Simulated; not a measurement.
# Polarisability and absorbance of two-dimensional Nb2CS2 (model structure), part 2 of 2

A sheet has no bulk dielectric constant, so the results for Nb2CS2 (model structure) are given per area. The structure is a model built here, which may or may not match a known phase.

DFT, PBE, plane-wave PAW, default files, scalar-relativistic, independent-particle optical response without local fields.

So far. Step 3 (Ground state and bands): There are states at the Fermi level within the smearing, so the occupations stay smeared and the carriers get a Drude term. The cell is left with forces up to 0.01 eV/Å after its relaxation.

## (4) Spectrum

With the density converged, the vertical transitions are summed over the zone.

This step: DFT, PBE, plane-wave PAW, default files, scalar-relativistic, independent-particle optical response without local fields.

Contents of input.yaml:

```yaml
crystal:
  lattice:
    - [3.2817038494, -2.9e-09, 0.0]
    - [1.6408519272, 2.8420388998, 0.0]
    - [0.0, 0.0, 20.66]
  atoms:
    - { symbol: Nb, position: [0.6666666667, 0.6666666667, 0.55760784] }
    - { symbol: Nb, position: [0.3333333333, 0.3333333333, 0.44239216] }
    - { symbol: S, position: [0.6666666667, 0.6666666667, 0.3629756697] }
    - { symbol: S, position: [0.3333333333, 0.3333333333, 0.6370243303] }
    - { symbol: C, position: [0.0, 0.0, 0.5] }
kpoints:
  mp_grid: { grid: [12, 12, 1] }
scf:
  occupations: { method: fermi_dirac, width: 0.05 }
hamiltonian:
  xc: pbe
  pseudopotentials: { kind: paw }
output:
  optics:
    e_range: [0, 10]
    de: 0.05
    sigma: 0.1
    drude_damping: 0.03
    nscf_kmesh: { grid: [18, 18, 1] }
    bands: { spectra_wanted_up_to: 10 }
```

Command:

```
$ dft run input.yaml --threads 4 --pin off --max-ram 8192MiB --backend cpu --events-out ev --progress --plain --runs-dir out
```

Numbers of over 12 decimals in the logs are rounded to 6 here.

Output:

```text
[...]
Crystal: 5 atoms, lattice volume = 192.690 Å³
Basis set: ecut = 420 eV, 3837 PW (Γ)
Bands: 26, of which v1, the nominal top of the filled ones, is band 21 counted from 1 (20 counted from 0)
Symmetry: 12 space group operations
[...]
k-points: 19 of 144
[...]
SCF iter   1: F=—  HF=-11164.176218 eV  |F-HF|=—  |Δ(HF+E_count)|=         —  Δρ=1.91e-3  dr2=1.13e-2  ethr=1.77e-3  ⟨swp⟩=8.7  Hψ=2938  notcnv=0
[...]
SCF iter   9: F=-11164.178728 eV  HF=-11164.178728 eV  |F-HF|=4.18e-11  |Δ(HF+E_count)|=  1.82e-11  Δρ=1.95e-8  dr2=5.89e-13  ethr=1.00e-12  ⟨swp⟩=2.5  Hψ=995  notcnv=0
SCF 1 converged in 9 iterations: F = -11164.178728 eV  dr2 = 5.89e-13
[...]
WARN: output.optics: on 8 of the rows wanted, those up to 10.000 eV, the energy-loss function is not bounded in the bands left out, and is left empty along some axis. In full: what the bands over the 53 summed would add to eps1, eps2 and the energy-loss function is held between a lower and an upper bound (8 Lanczos steps). eps1, eps2 and their loss function (loss_summed_bands) are given on every row as the summed ban [...]
SCF converged after 9 iterations
Free energy (F): -11164.178728 eV
[...]
Internal energy: -11164.160685 eV  (E = F + TS)
E sigma→0 (E₀):  -11164.169706 eV
Entropy (-TS):   -0.018043 eV (-3.609 meV/atom)
Fermi energy:    1.836190 eV
[...]
--- Band table (eV; the first three rows and the last of 19) ---
  k-point 0: bands = [... 17 lower, -0.1055, 1.0300, 1.0300, 1.6436, 1.7706, 1.7706, 3.2412, 3.2412, ... 1 higher]
  k-point 1: bands = [... 17 lower, 0.1396, 0.5437, 0.6830, 1.3314, 2.0264, 2.1710, 3.2523, 3.4007, ... 1 higher]
  k-point 2: bands = [... 17 lower, -0.2467, 0.2252, 0.3789, 0.8592, 2.2268, 2.5324, 3.3753, 3.9198, ... 1 higher]
  k-point 18: bands = [... 17 lower, -1.5482, -1.3833, -1.3833, 2.5714, 2.6654, 2.6654, 4.3201, 4.3201, ... 1 higher]
```

Elapsed: 19 s, on 4 threads of Intel Xeon Platinum 8559C (Emerald Rapids), shared host; peak memory 1.6 GiB.

Numbers from this step:

| Quantity | Value |
| --- | --- |
| strongest absorbance peak | 3.822 eV |
| peak absorbance | 23.94 % |
| bands summed | 53 |
| spectra valid up to | 13.77 eV |
| program's estimate of the k-sum error in Im epsilon | 0.12 % |
| electrons in the f-sum | 31.77 |

The absorbance of the free sheet, E ∥ x or y has structure finer than the step of the table below, so its rows give means over 0.5 eV, whole bins alone (the curve runs from 0.3 to 10 eV). Peaks (eV: height): 0.65: 12.5, 3.80: 23.8, 4.50: 23.2, 5.80: 19.6, 6.85: 20.6, 7.40: 18.8, 9.25: 17.7.

The absorbance of the free sheet, E ∥ x or y by photon energy; means over each step:

photon energy (eV), absorbance of the free sheet, E ∥ x or y (%) and a bar from the least value:
```
      1.0        5.9 ####
      1.5        3.2 
      2.0        5.4 ###
      2.5        8.9 #########
      3.0        9.8 ##########
      3.5       13.9 #################
      4.0       21.8 ##############################
      4.5       22.1 ##############################
      5.0       19.0 #########################
      5.5       17.1 ######################
      6.0       15.1 ###################
      6.5       15.6 ####################
      7.0       18.2 ########################
      7.5       17.7 #######################
      8.0       13.2 ################
      8.5       14.0 #################
      9.0       16.2 #####################
      9.5       16.2 #####################
```

Table of Im polarisability per area, E ∥ x or y by photon energy; read off at these points:

| photon energy (eV) | Im polarisability per area, E ∥ x or y (Å) |
| --- | --- |
| 0.50 | 30.3 |
| 0.65 | 34.9 |
| 1.00 | 8.92 |
| 1.50 | 3.24 |
| 2.00 | 4.43 |
| 2.50 | 6.09 |
| 3.00 | 5.59 |
| 3.50 | 7.15 |
| 3.80 | 13.3 |
| 4.00 | 11.2 |
| 4.50 | 10.8 |
| 5.00 | 7.19 |
| 5.50 | 5.60 |
| 6.00 | 4.17 |
| 6.50 | 4.57 |
| 7.00 | 5.06 |
| 7.50 | 4.53 |
| 8.00 | 2.75 |
| 8.50 | 3.08 |
| 9.00 | 3.32 |
| 9.50 | 3.22 |
| 10.00 | 2.63 |

Table of Re polarisability per area, E ∥ x or y by photon energy:

photon energy (eV), Re polarisability per area, E ∥ x or y (Å) and a bar from the least value:
```
     0.50        -45 
     0.75        -32 ########
     1.00        -17 ################
     1.25         -8 #####################
     1.50         -3 ########################
     1.75          2 ###########################
     2.00          3 ###########################
     2.25          4 ############################
     2.50          5 #############################
     2.75          4 ############################
     3.00          4 ############################
     3.25          5 #############################
     3.50          7 ##############################
     3.75          7 ##############################
     4.00          2 ###########################
     4.25          2 ###########################
     4.50          0 ##########################
     4.75         -2 #########################
     5.00         -2 #########################
     5.25         -2 #########################
     5.50         -1 #########################
     5.75         -1 #########################
     6.00         -2 ########################
     6.25         -1 #########################
     6.50          0 ##########################
     6.75          0 ##########################
     7.00         -2 #########################
     7.25         -1 #########################
     7.50         -2 #########################
     7.75         -2 #########################
     8.00         -3 ########################
     8.25         -1 #########################
     8.50         -1 #########################
     8.75         -1 #########################
     9.00         -1 #########################
     9.25         -1 #########################
     9.50         -2 #########################
     9.75         -2 #########################
    10.00         -2 #########################
```

## (5) Summary of results

| Quantity | Value |
| --- | --- |
| gap on the path | 0 eV |
| strongest absorbance peak | 3.82 eV |
| peak absorbance | 23.9 % |

**Reading.** At this level (PBE, independent particles) the Nb2CS2 sheet is metallic or nearly so and absorbs 6.9 % of green light at normal incidence. In the base run the highest peak of the absorbance, the carriers’ rise at the lowest energies apart, is 23.9 % of normally incident light, at 3.82 eV (E ∥ x, up to 10 eV). The carriers' damping of 0.03 eV is typed, not computed; it shapes the response at the lowest energies. The run has no spin polarisation; magnetic order or correlation, untested here, could change the spectrum. In the base run the cell is 20.7 Å high, and the in-plane polarisability is (ε − 1) times that height over 4π; a run in another cell uses its own height. The Fermi-Dirac width of 0.05 eV acts as an electron temperature of 580 K in the carriers' term.

[Logs are printed without paths, hosts, clocks, repeated set-up lines and the standing remarks that a program may print on its own settings, such as how far it seeks lower states.]

[Hosts, paths, dates, database ids (printed as entryN), source tags and the programs' standing remarks are cut or masked in the printed files.]
